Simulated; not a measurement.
Computed results, one entry a study.

**GaIr (Pm-3m): the cell at rest**

Symmetry: Pm-3m, No. 221, cubic system. The conventional cell has a = 3.020 Å, b = 3.020 Å, c = 3.020 Å, α = 90.00°, β = 90.00°, γ = 90.00°. Nearest to Ga lie 8 Ir at 2.62 Å. Ir has 8 Ga at 2.62 Å nearest. Farther neighbours are not listed.

```
Ga Ir
1.0
     3.02044    0.00000    0.00000
     0.00000    3.02044    0.00000
     0.00000    0.00000    3.02044
Ga Ir
1 1
Cartesian
  0.0000 0.0000 0.0000
  1.5102 1.5102 1.5102
```

```
method                                       : DFT PBEsol, scalar-relativistic, plane waves, norm-conserving pseudopotentials
program                                      : unnamed code
settings of one run                          : cutoff 1088.46 eV, 12×12×12 k-mesh, Methfessel-Paxton occupations, smearing width 0.15 eV
cost                                         : 3 runs, 28 s in all on 4 threads of AMD EPYC 7R43, shared host (the runs of this entry)
notes                                        : Spin-orbit coupling is left out, which can matter for the heavy elements here.
space group after relaxation (within 0.01 Å) : Pm-3m
lattice constant a                           : 3.020 Å
lattice constant b                           : 3.020 Å
lattice constant c                           : 3.020 Å
volume per atom                              : 13.8 Å³
```

The forces vanish by symmetry and the pressure is 0.004 GPa, within the tolerances set. The cell now holds 13.78 Å³/atom. The relaxation keeps the symmetry of its start, so it says nothing on stability against lower symmetry.

[Logs are printed without paths, hosts, clocks, repeated set-up lines and the standing remarks that a program may print on its own settings, such as how far it seeks lower states.]

[Hosts, paths, dates, database ids (printed as entryN), source tags and the programs' standing remarks are cut or masked in the printed files.]
